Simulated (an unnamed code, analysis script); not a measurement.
**LiCoI3: energy against the total moment**

Wanted: E(M), the field that holds each moment, and the spin susceptibility of LiCoI3.

Program: the unnamed code. Level of theory: PBEsol with U = 3.5 eV on Co d (ortho-atomic projectors), PAW set soft_1 (files made for PBE). Results are calculated unless marked as measured.

**1. The structure**

Symmetry: P4/mmm, No. 123, tetragonal system. The conventional cell has a = 4.138 Å, b = 4.138 Å, c = 4.650 Å, α = 90.00°, β = 90.00°, γ = 90.00°. Nearest to Li lie 12 I at 2.93 to 3.11 Å. Nearest to Co lie 6 I at 2.07 to 2.33 Å. I has 2 Co at 2.33 Å and 4 Li at 2.93 Å and 8 I at 3.11 Å nearest. I has 2 Co at 2.07 Å and 8 I at 2.93 to 3.11 Å and 4 Li at 3.11 Å nearest. Invented: KCrF3 (P4/mmm) with Li for K, I for F, Co for Cr. Farther neighbours and most contacts between anions are not listed.

The cell was made by swapping elements in a known structure type, so the compound is hypothetical in this form.

**2. Starting state**

The work starts on two spin channels, which tell the size of the moments.

input.yaml reads:

```yaml
crystal:
  lattice:
    - [4.137895, 0.0, 0.0]
    - [0.0, 4.137895, 0.0]
    - [0.0, 0.0, 4.650407]
  atoms:
    - { symbol: Li, position: [0.5, 0.5, 0.5] }
    - { symbol: Co, position: [0.0, 0.0, 0.0], spin: 3.0 }
    - { symbol: I, position: [0.0, 0.0, 0.5] }
    - { symbol: I, position: [0.0, 0.5, 0.0] }
    - { symbol: I, position: [0.5, 0.0, 0.0] }
magnetization:
  spin_polarized: true
kpoints:
  mp_grid: { grid: [4, 4, 4] }
hamiltonian:
  xc: pbesol
  hubbard:
    projectors: ortho-atomic
    sites: [{ species: Co, l: d, u_eff: 3.5 }]
  pseudopotentials: { kind: paw, paw: { folder: soft_1 }, xc_functional: pbe }
scf:
  occupations: { method: fermi_dirac, width: 0.1 }
  max_iter: 120
  convergence: { dr2_threshold: 1.0e-08 }
```

Launch:

```bash
dft run input.yaml --threads 2 --pin off --max-ram 5120MiB --backend cpu --events-out ev --progress --plain --runs-dir out
```

Numbers of over 12 decimals in the logs are rounded to 6 here.

The program printed:

```text
Engine: dft, aarch64-unknown-linux-gnu
Pseudopotentials: kind: paw
Pseudopotential: Li, paw, valence charge 3, recommended cutoff 420 eV (normal), soft_1/Li.paw
Pseudopotential: Co, paw, valence charge 17, recommended cutoff 420 eV (normal), soft_1/Co.paw
Pseudopotential: I, paw, valence charge 17, recommended cutoff 420 eV (normal), soft_1/I.paw
Functional definition: PBEsol
  exchange = pbesol_x
  correlation = pbesol_c
Crystal: 5 atoms, lattice volume = 79.625 Å³
Basis set: ecut = 420 eV, 1543 PW (Γ)
Bands: 45, of which v1, the nominal top of the filled ones, is band 36 counted from 1 (35 counted from 0)
Symmetry: 16 space group operations
Space group: P4/mmm (ITA 123), of the structure as read, at distance tolerance 4.3e-5 Å
Magnetic group: BNS 123.339 (UNI 999), of the structure as read, at distance tolerance 4.3e-5 Å
k-points: 18 of 64
Non-local potential: Li, projectors of the file, l = 0: 3, l = 1: 2, l = 2: 1
Non-local potential: Co, projectors of the file, l = 0: 3, l = 1: 2, l = 2: 3, l = 3: 1
Non-local potential: I, projectors of the file, l = 0: 2, l = 1: 2, l = 2: 2, l = 3: 1
PAW form: soft (Blöchl's): semilocal exchange-correlation on the pseudo side does not see the compensation charge
PAW frozen core: Co, regenerated for the run's functional, and the local potential with it (the file was generated under x = pbe(κ = 0.804, μ = 0.219515), c = pbe(β = 0.066725))
PAW frozen core: I, regenerated for the run's functional, and the local potential with it (the file was generated under x = pbe(κ = 0.804, μ = 0.219515), c = pbe(β = 0.066725))
PAW one-centre angular grid: Li, 110 points (default); XC on 64 Gauss nodes
PAW one-centre angular grid: Co, 590 points (default); XC on 64 Gauss nodes
PAW one-centre angular grid: I, 590 points (default); XC on 64 Gauss nodes
Initial density: superposition of atomic densities (chi_scale 0.1, normalization cell, long waves kept (reshape's long-wave potential 0.00 eV rms))
Starting moments: Σ|m| = 3 μB on 1 of 5 sites
Initial wavefunctions: pseudopotential atomic-orbital guess
Functional: x = pbesol(κ = 0.804, μ = 0.123457), c = pbesol(β = 0.046)
SCF iter   1: F=—  HF=-27589.020403 eV  |F-HF|=—  |Δ(HF+E_count)|=         —  Δρ=2.81e-1 (↑3.56e-2 ↓2.81e-1)  dr2=6.54e1  dr2_m=1.20e1  M=0.451 μB ∫|m|=0.475 μB  β_m=0.30  ethr=3.10e-3  ⟨swp⟩=11.1  Hψ=8700  notcnv=0  defer=7
preconditioner: auto → Kerker (q_TF=auto, 2.677 Å⁻¹)  [metal: Δε(μ)=0.064 eV  Ē_g=13.713 eV  σ=0.100 eV  W_gap=0.16  n_scr=26 (ndim 8)  ℏωp=23.2 eV  f_vac=0.000  D(μ)=2.14/eV (n_scr^D=18)]
spin=Collinear: Kerker preconditioning applied to the charge; magnetization (m = ρ↑ − ρ↓) channel mixes plain (no charge-response kernel on spin).
SCF iter   2: F=—  HF=-27581.471188 eV  |F-HF|=—  |Δ(HF+E_count)|=    7.55e0  Δρ=1.05e-1 (↑6.04e-2 ↓1.05e-1)  dr2=6.15e0  dr2_m=4.65e0  M=0.306 μB ∫|m|=0.615 μB  β_m=0.30  ethr=3.10e-3  ⟨swp⟩=4.1  Hψ=4164  notcnv=0  defer=92
SCF iter   3: F=—  HF=-27580.812559 eV  |F-HF|=—  |Δ(HF+E_count)|=   6.59e-1  Δρ=7.19e-2 (↑5.29e-2 ↓7.19e-2)  dr2=2.61e0  dr2_m=2.63e0  M=0.236 μB ∫|m|=0.571 μB  β_m=0.30  ethr=3.10e-3  ⟨swp⟩=2.4  Hψ=2187  notcnv=0  defer=85
SCF iter   4: F=—  HF=-27580.458628 eV  |F-HF|=—  |Δ(HF+E_count)|=   3.54e-1  Δρ=6.73e-2 (↑6.73e-2 ↓9.62e-3)  dr2=2.99e0  dr2_m=7.87e-1  M=0.433 μB ∫|m|=0.766 μB  β_m=0.30  ethr=3.10e-3  ⟨swp⟩=3.4  Hψ=3389  notcnv=0  defer=91
SCF iter   5: F=—  HF=-27580.520572 eV  |F-HF|=—  |Δ(HF+E_count)|=   6.19e-2  Δρ=4.10e-2 (↑3.20e-2 ↓4.10e-2)  dr2=1.66e-1  dr2_m=9.66e-1  M=0.183 μB ∫|m|=0.516 μB  β_m=0.30  ethr=3.10e-3  ⟨swp⟩=2.4  Hψ=2256  notcnv=0  defer=86
SCF iter   6: F=—  HF=-27580.627343 eV  |F-HF|=—  |Δ(HF+E_count)|=   1.07e-1  Δρ=3.03e-2 (↑3.03e-2 ↓2.32e-2)  dr2=4.79e-2  dr2_m=5.19e-1  M=0.196 μB ∫|m|=0.475 μB  β_m=0.30  ethr=2.34e-4  ⟨swp⟩=2.1  Hψ=2866  notcnv=0  defer=86
Mixer restart at iter 6: flushing history
spin-set hold released at iteration 6 (site moments contracting): the magnetisation degrees of freedom join the quasi-Newton model from the next iteration; the mixer history was flushed
SCF iter   7: F=—  HF=-27580.686879 eV  |F-HF|=—  |Δ(HF+E_count)|=   5.95e-2  Δρ=2.33e-2 (↑2.33e-2 ↓2.22e-2)  dr2=1.35e-2  dr2_m=3.77e-1  M=0.138 μB ∫|m|=0.392 μB  β_m=0.52  ethr=6.74e-5  ⟨swp⟩=1.6  Hψ=1894  notcnv=0  defer=86
SCF iter   8: F=—  HF=-27580.840859 eV  |F-HF|=—  |Δ(HF+E_count)|=   1.54e-1  Δρ=1.73e-2 (↑1.73e-2 ↓5.50e-3)  dr2=2.67e-1  dr2_m=2.58e-2  M=0.047 μB ∫|m|=0.144 μB  β_m=0.50  ethr=1.91e-5  ⟨swp⟩=2.9  Hψ=3415  notcnv=0  defer=88
SCF iter   9: F=—  HF=-27580.814422 eV  |F-HF|=—  |Δ(HF+E_count)|=   2.64e-2  Δρ=4.10e-3 (↑4.10e-3 ↓3.58e-3)  dr2=3.54e-2  dr2_m=8.93e-4  M=-0.008 μB ∫|m|=0.026 μB  β_m=0.53  ethr=1.91e-5  ⟨swp⟩=2.6  Hψ=3447  notcnv=0  defer=90
[...]
SCF iter  14: F=—  HF=-27580.813514 eV  |F-HF|=—  |Δ(HF+E_count)|=   7.58e-8  Δρ=1.44e-5 (↑9.00e-6 ↓1.44e-5)  dr2=6.71e-7  dr2_m=1.36e-8  M=-0.000 μB ∫|m|=0.000 μB  β_m=0.96  ethr=9.01e-9  ⟨swp⟩=1.8  Hψ=1643  notcnv=0  defer=90
SCF iter  15: F=—  HF=-27580.813514 eV  |F-HF|=—  |Δ(HF+E_count)|=   8.04e-8  Δρ=3.95e-6 (↑3.95e-6 ↓2.99e-6)  dr2=4.04e-8  dr2_m=8.91e-10  M=0.000 μB ∫|m|=0.000 μB  β_m=0.92  ethr=9.46e-10  ⟨swp⟩=2.8  Hψ=2719  notcnv=0  defer=90
iter 16 did not close the SCF: its close was put off for a magnetic moment that had not settled (scf_convergence_deferred on its scf_iter line)
SCF iter  16: F=-27580.813514 eV  HF=-27580.813514 eV  |F-HF|=1.46e-9  |Δ(HF+E_count)|=   1.20e-8  Δρ=1.05e-6 (↑1.05e-6 ↓9.64e-7)  dr2=3.94e-9  dr2_m=2.20e-10  M=0.000 μB ∫|m|=0.000 μB  β_m=0.96  ethr=1.41e-11  ⟨swp⟩=13.5  Hψ=7034  notcnv=0
SCF iter  17: F=-27580.813514 eV  HF=-27580.813514 eV  |F-HF|=1.46e-11  |Δ(HF+E_count)|=  6.18e-11  Δρ=2.35e-7 (↑2.35e-7 ↓2.02e-7)  dr2=1.44e-10  dr2_m=1.41e-11  M=0.000 μB ∫|m|=0.000 μB  ethr=5.55e-12  ⟨swp⟩=1.0  Hψ=4450  notcnv=0
SCF 1 converged in 17 iterations: F = -27580.813514 eV  dr2 = 1.44e-10
  greatest PAW one-centre occupation: 1.006 electrons in one spin orbital (limit 2), on the Co atom at site 1 (counted from 0), in its partial waves of l = 1
Symmetry: 1 space group operations
k-points: 36 of 64 (time reversal used)
Starting moments: Σ|m| = 2 μB on 1 of 5 sites
SCF iter   1: F=—  HF=-27590.911375 eV  |F-HF|=—  |Δ(HF+E_count)|=         —  Δρ=2.43e-1 (↑7.16e-2 ↓2.43e-1)  dr2=6.71e1  dr2_m=5.57e0  M=0.313 μB ∫|m|=0.317 μB  β_m=0.30  ethr=3.10e-3  ⟨swp⟩=10.9  Hψ=17129  notcnv=0  defer=34
preconditioner: auto → Kerker (q_TF=auto, 2.677 Å⁻¹)  [metal: Δε(μ)=0.108 eV  Ē_g=13.712 eV  σ=0.100 eV  W_gap=0.26  n_scr=26 (ndim 8)  ℏωp=23.2 eV  f_vac=0.000  D(μ)=2.31/eV (n_scr^D=18)]
spin=Collinear: Kerker preconditioning applied to the charge; magnetization (m = ρ↑ − ρ↓) channel mixes plain (no charge-response kernel on spin).
SCF iter   2: F=—  HF=-27582.249588 eV  |F-HF|=—  |Δ(HF+E_count)|=    8.66e0  Δρ=8.22e-2 (↑3.80e-2 ↓8.22e-2)  dr2=6.29e0  dr2_m=2.25e0  M=0.202 μB ∫|m|=0.421 μB  β_m=0.35  ethr=3.10e-3  ⟨swp⟩=4.0  Hψ=8395  notcnv=0  defer=170
SCF iter   3: F=—  HF=-27581.264983 eV  |F-HF|=—  |Δ(HF+E_count)|=   9.85e-1  Δρ=5.43e-2 (↑2.57e-2 ↓5.43e-2)  dr2=3.08e0  dr2_m=9.74e-1  M=0.133 μB ∫|m|=0.336 μB  β_m=0.51  ethr=3.10e-3  ⟨swp⟩=2.4  Hψ=4961  notcnv=0  defer=162
SCF iter   4: F=—  HF=-27580.765439 eV  |F-HF|=—  |Δ(HF+E_count)|=   5.00e-1  Δρ=2.99e-2 (↑2.99e-2 ↓1.72e-2)  dr2=9.73e-1  dr2_m=3.06e-2  M=0.047 μB ∫|m|=0.143 μB  β_m=0.75  ethr=3.10e-3  ⟨swp⟩=3.2  Hψ=5093  notcnv=0  defer=171
SCF iter   5: F=—  HF=-27580.858247 eV  |F-HF|=—  |Δ(HF+E_count)|=   9.28e-2  Δρ=1.80e-2 (↑1.40e-2 ↓1.80e-2)  dr2=7.26e-1  dr2_m=4.25e-3  M=0.009 μB ∫|m|=0.021 μB  β_m=0.67  ethr=1.37e-3  ⟨swp⟩=2.8  Hψ=5353  notcnv=0  defer=172
an SCF from ferromagnetic starting moments (0.00, 2.00, 0.00, 0.00, 0.00 Bohr magnetons, atom by atom) was given up at its iteration 5, no further under the state that the run had reached than its residuals left open, since its moments had collapsed: that state stands; the SCF set out from the atoms and, under a Hubbard term, can stand on another filling of the shells than the run's state, so that by this SCF it is not known whether that order lies lower
WARN: the starting moments were not kept: the SCF closed with an absolute magnetisation of 5.2e-6 μB, where they sum to 3 μB in size (1 site). That is at most 0.1 of that sum. Measured as dr2_m measures the in/out step, that magnetisation stands 7.0e-12 eV from none, at or under the dr2_threshold of 1.0e-8 eV: it is no larger than a step whose dr2_m would equal this threshold. The system may hold no moment; this SCF  [...]
SCF converged after 17 iterations
Magnetization: 0.0000 μB (35.5000 up, 35.5000 down)
Absolute magnetization: 0.0000 μB (∫|ρ↑−ρ↓|, with the PAW one-centre terms)
Spin contamination: 0.0000 ħ² per cell (⟨S²⟩ above its minimum at these occupations)
Per-site moments (μB) at R_I (Å): [(5.403961846186576e-7, 1.206948), (-4.462509127886429e-7, 0.853441), (-2.453029654039844e-8, 0.959146), (1.865330764236127e-7, 0.853441), (1.865330761779848e-7, 0.853441)]
Free energy (F): -27580.813514 eV
Harris-Foulkes:  -27580.813514 eV  (|F-HF|=1.46e-11)
Internal energy: -27580.763110 eV  (E = F + TS)
E sigma→0 (E₀):  -27580.788312 eV
Entropy (-TS):   -0.050404 eV (-10.081 meV/atom)
Fermi energy:    17.475703 eV
--- Per-component energies (eV) ---
  E_band       = -988.363630
  E_kinetic    = 851.423822
  E_local      = -9881.002220  (includes V_loc(G=0)·N_el)
  E_nonlocal   = 808.852148
  E_hartree    = 4668.192834
  E_xc         = -444.230575
  E_vxc        = -491.716647  (∫ρ·V_xc dr)
  E_hubbard    = 1.959421  (on-site DFT+U / exact-exchange correction)
  E_vhub       = -11.078427  (the Hubbard potential's part of the band-sum identity)
  E_paw        = -15698.434035  (= ΣΔE_a)
  E_vpaw       = -1601.220944  (= ΣTr[D̂ρ^β])
  E_aug_tail   = -0.007078  (compensation charges beyond the density's cutoff)
  E_ewald      = -7888.942254
  E_core_change = 1.424827  (= ΣΔE_core)
  E_smearing   = -0.050404  (= −TS)
  E_closure    = 0.000000  (closes the sum)
  Σ components = -27580.813514   (vs F -27580.813514, Δ=0.00e0)
Occupation matrices written to <dir>
```

The job ended after 14 s (2 threads of Arm Neoverse V2, shared host; peak memory 0.48 GiB).

Reading the cycles: dr2 is the Hartree energy of the density residual (eV), the measure of convergence; HF is the Harris–Foulkes estimate of the energy, which meets the free energy F at convergence.

The spin moment in the atom's sphere vanishes on all atoms.

Tables count atoms from 1; parts of the log count from 0.

The run ends non-magnetic, with a net moment of 0 μB a cell. The run left the order that was typed.

**3. Denser mesh**

Levels at the Fermi energy are partly filled, so moments and energy differences can hang on the k-mesh, and the state is solved again on a denser one.

input.yaml, as its differences from that of step 2:

```diff
@@ -14,3 +14,3 @@
 kpoints:
-  mp_grid: { grid: [4, 4, 4] }
+  mp_grid: { grid: [9, 9, 8] }
 hamiltonian:
@@ -25 +25,3 @@
   convergence: { dr2_threshold: 1.0e-08 }
+basis:
+  ecutwfc: 420.0
```

The program printed:

```text
[...]
Crystal: 5 atoms, lattice volume = 79.625 Å³
Basis set: ecut = 420 eV, 1543 PW (Γ)
Bands: 45, of which v1, the nominal top of the filled ones, is band 36 counted from 1 (35 counted from 0)
Symmetry: 16 space group operations
[...]
k-points: 75 of 648
[...]
Starting moments: Σ|m| = 3 μB on 1 of 5 sites
[...]
Per-site moments (μB) at R_I (Å): [(-1.9657626844558972e-7, 1.206948), (-2.2763656981746135e-6, 0.853441), (3.311449304130365e-8, 0.959146), (2.9024963262215915e-8, 0.853441), (2.9024963424585557e-8, 0.853441)]
Free energy (F): -27580.644271 eV
[...]
Internal energy: -27580.575744 eV  (E = F + TS)
E sigma→0 (E₀):  -27580.610008 eV
Entropy (-TS):   -0.068528 eV (-13.706 meV/atom)
Fermi energy:    17.556755 eV
[...]
Occupation matrices written to <dir>
[key lines of the parts left out:]
SCF converged after 19 iterations
Magnetization: -0.0000 μB (35.5000 up, 35.5000 down)
```

The job ended after 1.7 min (2 threads; peak memory 1.9 GiB; 3.4 min of CPU time).

The spin moment in the atom's sphere vanishes on all atoms.

The run ends non-magnetic, with a net moment of 0 μB a cell, against 0 μB on the first mesh.

**4. Without spin**

The state without spin is the zero of E(M).

input.yaml, as its differences from that of step 3:

```diff
@@ -7,3 +7,3 @@
     - { symbol: Li, position: [0.5, 0.5, 0.5] }
-    - { symbol: Co, position: [0.0, 0.0, 0.0], spin: 3.0 }
+    - { symbol: Co, position: [0.0, 0.0, 0.0] }
     - { symbol: I, position: [0.0, 0.0, 0.5] }
@@ -11,4 +11,2 @@
     - { symbol: I, position: [0.5, 0.0, 0.0] }
-magnetization:
-  spin_polarized: true
 kpoints:
```

Launch:

```bash
dft run input.yaml --threads 1 --pin off --max-ram 2560MiB --backend cpu --events-out ev --progress --plain --runs-dir out
```

The program printed:

```text
[...]
Crystal: 5 atoms, lattice volume = 79.625 Å³
Basis set: ecut = 420 eV, 1543 PW (Γ)
Bands: 41, of which v1, the nominal top of the filled ones, is band 36 counted from 1 (35 counted from 0)
Symmetry: 16 space group operations
[...]
k-points: 75 of 648
[...]
SCF iter   1: F=—  HF=-27597.128176 eV  |F-HF|=—  |Δ(HF+E_count)|=         —  Δρ=3.51e-1  dr2=8.66e1  ethr=3.10e-3  ⟨swp⟩=9.0  Hψ=14427  notcnv=0
[...]
SCF iter  14: F=-27580.644271 eV  HF=-27580.644271 eV  |F-HF|=2.68e-9  |Δ(HF+E_count)|=   9.26e-9  Δρ=1.77e-6  dr2=2.71e-9  ethr=1.41e-11  ⟨swp⟩=5.0  Hψ=10757  notcnv=0
SCF 1 converged in 14 iterations: F = -27580.644271 eV  dr2 = 2.71e-9
[...]
SCF converged after 14 iterations
Free energy (F): -27580.644271 eV
[...]
Internal energy: -27580.575744 eV  (E = F + TS)
E sigma→0 (E₀):  -27580.610008 eV
Entropy (-TS):   -0.068527 eV (-13.705 meV/atom)
Fermi energy:    17.556761 eV
[...]
Occupation matrices written to <dir>
```

Elapsed: 18 s, on 1 thread; peak memory 0.5 GiB.

**5. Without spin, levels printed**

input.yaml, as its differences from that of step 4:

```diff
@@ -25 +25,3 @@
   ecutwfc: 420.0
+output:
+  eigenvalues: true
```

The program printed:

```text
[...]
Crystal: 5 atoms, lattice volume = 79.625 Å³
Basis set: ecut = 420 eV, 1543 PW (Γ)
Bands: 43, of which v1, the nominal top of the filled ones, is band 36 counted from 1 (35 counted from 0)
Symmetry: 16 space group operations
[...]
k-points: 75 of 648
[...]
k-point 0: bands = [... 32 lower, 15.4143, 15.8370, 16.6601, 16.9657, 16.9657, 16.9818, 21.5310, 21.6749, ... 3 higher]
  k-point 1: bands = [... 32 lower, 14.9789, 15.8926, 16.7911, 16.9411, 16.9411, 17.1378, 21.9492, 22.0644, ... 3 higher]
  k-point 2: bands = [... 32 lower, 15.2035, 15.9664, 16.8879, 16.8947, 16.8947, 17.7995, 22.6285, 23.0580, ... 3 higher]
  k-point 74: bands = [... 32 lower, 16.9092, 18.0533, 18.1921, 19.1784, 21.2443, 22.3989, 23.1376, 24.0146, ... 3 higher]
Occupation matrices written to <dir>
[key lines of the parts left out:]
SCF converged after 14 iterations
Free energy (F): -27580.644271 eV
Fermi energy:    17.556760 eV
```

Run time: 21 s. Hardware: 1 thread; peak memory 0.49 GiB.

**6. Total moment fixed at 0.136 μB**

Two Fermi levels, one a spin, hold the total moment exactly, which reaches states that a free run would leave.

input.yaml, the sections that differ from step 5:

```yaml
crystal:
  lattice:
    - [4.137895, 0.0, 0.0]
    - [0.0, 4.137895, 0.0]
    - [0.0, 0.0, 4.650407]
  atoms:
    - { symbol: Li, position: [0.5, 0.5, 0.5] }
    - { symbol: Co, position: [0.0, 0.0, 0.0], spin: 0.136 }
    - { symbol: I, position: [0.0, 0.0, 0.5] }
    - { symbol: I, position: [0.0, 0.5, 0.0] }
    - { symbol: I, position: [0.5, 0.0, 0.0] }
magnetization:
  spin_polarized: true
  initial_magnetization: 0.136
  spin_locking: { lock_magnetization: hard }
# kpoints, hamiltonian, scf, basis: as in step 5
# output: removed
```

The program printed:

```text
[...]
Crystal: 5 atoms, lattice volume = 79.625 Å³
Basis set: ecut = 420 eV, 1543 PW (Γ)
Bands: 43, of which v1, the nominal top of the filled ones, is band 36 counted from 1 (35 counted from 0)
Symmetry: 16 space group operations
[...]
k-points: 75 of 648
[...]
Starting moments: Σ|m| = 0.136 μB on 1 of 5 sites
[...]
SCF iter   1: F=—  HF=-27592.522308 eV  |F-HF|=—  |Δ(HF+E_count)|=         —  Δρ=1.64e-1 (↑1.53e-1 ↓1.64e-1)  dr2=6.91e1  dr2_m=2.26e-2  M=0.136 μB ∫|m|=0.136 μB  β_m=0.30  ethr=3.10e-3  ⟨swp⟩=9.7  Hψ=31871  notcnv=0  defer=50
[...]
SCF iter  14: F=-27580.641377 eV  HF=-27580.641377 eV  |F-HF|=6.55e-11  |Δ(HF+E_count)|=  2.22e-10  Δρ=2.24e-7 (↑2.24e-7 ↓1.55e-7)  dr2=1.30e-10  dr2_m=1.36e-12  M=0.136 μB ∫|m|=0.136 μB  ethr=3.53e-12  ⟨swp⟩=1.0  Hψ=14264  notcnv=0
SCF 1 converged in 14 iterations: F = -27580.641377 eV  dr2 = 1.30e-10
[...]
SCF converged after 14 iterations
Stability checked in part: among states of this total moment the steps that led to this state did not find it unstable. No probe was made; neither looks for a lower state of another moment (fixed_total_moment; see scf.lower_state_search)
Magnetization: 0.1360 μB (35.5680 up, 35.4320 down)
Absolute magnetization: 0.1360 μB (∫|ρ↑−ρ↓|, with the PAW one-centre terms)
[...]
Per-site moments (μB) at R_I (Å): [(0.00848317, 1.206948), (0.049907, 0.853441), (0.00626059, 0.959146), (0.006595, 0.853441), (0.006595, 0.853441)]
Free energy (F): -27580.641377 eV
[...]
Internal energy: -27580.572603 eV  (E = F + TS)
E sigma→0 (E₀):  -27580.606990 eV
Entropy (-TS):   -0.068774 eV (-13.755 meV/atom)
Fermi energy:    17.554873 (↑ 17.597552, ↓ 17.512194) eV
[...]
Occupation matrices written to <dir>
```

It took 41 s on 1 thread; peak memory 0.66 GiB.

The energy is 2.89 meV from the state without spin, and the largest site carries 0.0499 μB.

**7. Total moment fixed at 0.273 μB**

input.yaml, as its differences from that of step 6:

```diff
@@ -7,3 +7,3 @@
     - { symbol: Li, position: [0.5, 0.5, 0.5] }
-    - { symbol: Co, position: [0.0, 0.0, 0.0], spin: 0.136 }
+    - { symbol: Co, position: [0.0, 0.0, 0.0], spin: 0.273 }
     - { symbol: I, position: [0.0, 0.0, 0.5] }
@@ -13,3 +13,3 @@
   spin_polarized: true
-  initial_magnetization: 0.136
+  initial_magnetization: 0.273
   spin_locking: { lock_magnetization: hard }
```

The program printed:

```text
[...]
Crystal: 5 atoms, lattice volume = 79.625 Å³
Basis set: ecut = 420 eV, 1543 PW (Γ)
Bands: 43, of which v1, the nominal top of the filled ones, is band 36 counted from 1 (35 counted from 0)
Symmetry: 16 space group operations
[...]
k-points: 75 of 648
[...]
Starting moments: Σ|m| = 0.273 μB on 1 of 5 sites
[...]
Per-site moments (μB) at R_I (Å): [(0.017216, 1.206948), (0.098296, 0.853441), (0.012944, 0.959146), (0.013434, 0.853441), (0.013434, 0.853441)]
Free energy (F): -27580.632547 eV
[...]
Internal energy: -27580.562780 eV  (E = F + TS)
E sigma→0 (E₀):  -27580.597664 eV
Entropy (-TS):   -0.069767 eV (-13.953 meV/atom)
Fermi energy:    17.550765 (↑ 17.636978, ↓ 17.464553) eV
[...]
Occupation matrices written to <dir>
[key lines of the parts left out:]
SCF converged after 14 iterations
Magnetization: 0.2730 μB (35.6365 up, 35.3635 down)
```

The job ended after 40 s (1 thread; peak memory 0.66 GiB).

The energy is 11.7 meV from the state without spin, and the largest site carries 0.0983 μB.

(Continued in part 2 of 2.)

[Logs and program files are shortened in this print: banners, set-up blocks, solver, clock and traceback lines can be left out without a mark of their own.]

[Logs are printed without paths, hosts, clocks, repeated set-up lines and the standing remarks that a program may print on its own settings, such as how far it seeks lower states.]

[Hosts, paths, dates, database ids (printed as entryN), source tags and the programs' standing remarks are cut or masked in the printed files.]
